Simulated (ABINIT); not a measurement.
An input for ABINIT 10.8.3 (Mg2Ge (Fm-3m)):

```
acell 3*1.0 Angstrom
rprim 
  0.000000000000 3.189000000000 3.189000000000
  3.189000000000 0.000000000000 3.189000000000
  3.189000000000 3.189000000000 -0.000000000000
ntypat 2
znucl 12 32
natom 3
typat 1 1 2
xred 
  0.250000000000 0.250000000000 0.250000000000
  0.750000000000 0.750000000000 0.750000000000
  0.000000000000 0.000000000000 0.000000000000
pp_dirpath "pseudos"
pseudos "Mg.upf, Ge.upf"
ecut 56
ngkpt 4 4 4
nshiftk 1
shiftk 0 0 0
kptopt 1
chksymbreak 0
istwfk *1
occopt 1
irdwfk 1
optdriver 3
nband 69
ecuteps 4
inclvkb 2
awtr 1
symchi 1
irdqps 1
gwcalctyp 28
nqptdm 7
qptdm 
  0.2500000000 0.0000000000 0.0000000000
  0.5000000000 0.0000000000 0.0000000000
  0.2500000000 0.2500000000 0.0000000000
  0.5000000000 0.2500000000 0.0000000000
  -0.2500000000 0.2500000000 0.0000000000
  0.5000000000 0.5000000000 0.0000000000
  -0.2500000000 0.5000000000 0.2500000000
indata_prefix "in"
outdata_prefix "out"
tmpdata_prefix "tmp"
```

The database entry behind the starting cell differs from later determinations by our own check (0.1 to 0.3 % short, probably kX units), so it need not match the best structure at ambient conditions.

```sh
OMP_NUM_THREADS=1 mpirun -n 4 abinit run.abi > log; mrgscr < mrgscr.stdin
```

Q: Estimate wall time and host memory on 4 MPI ranks of Arm Neoverse V1, shared host.

It took 53 s; on shared hardware allow 26 s to 1.8 min. Peak host memory was 1.6 GiB.

[Paths, hosts, dates, memory and timing lines, banners, echoed tables and standing remarks are left out of the program output.]

[Logs are printed without paths, hosts, clocks, repeated set-up lines and the standing remarks that a program may print on its own settings, such as how far it seeks lower states.]

[Runs of the session that timed out or met a known fault of the program may be left out.]

[Hosts, paths, dates, database ids (printed as entryN), source tags and the programs' standing remarks are cut or masked in the printed files.]

[G0W0 gaps are taken among the corrected bands and points alone; a level outside them can change the order at an edge.]

[Where the unnamed code stands beside ABINIT at settings called matched, ABINIT's density can come from a denser mesh and the files from another edition; pairs whose starting gaps differed by over 0.03 eV were left out, so agreement reads better than it is.]
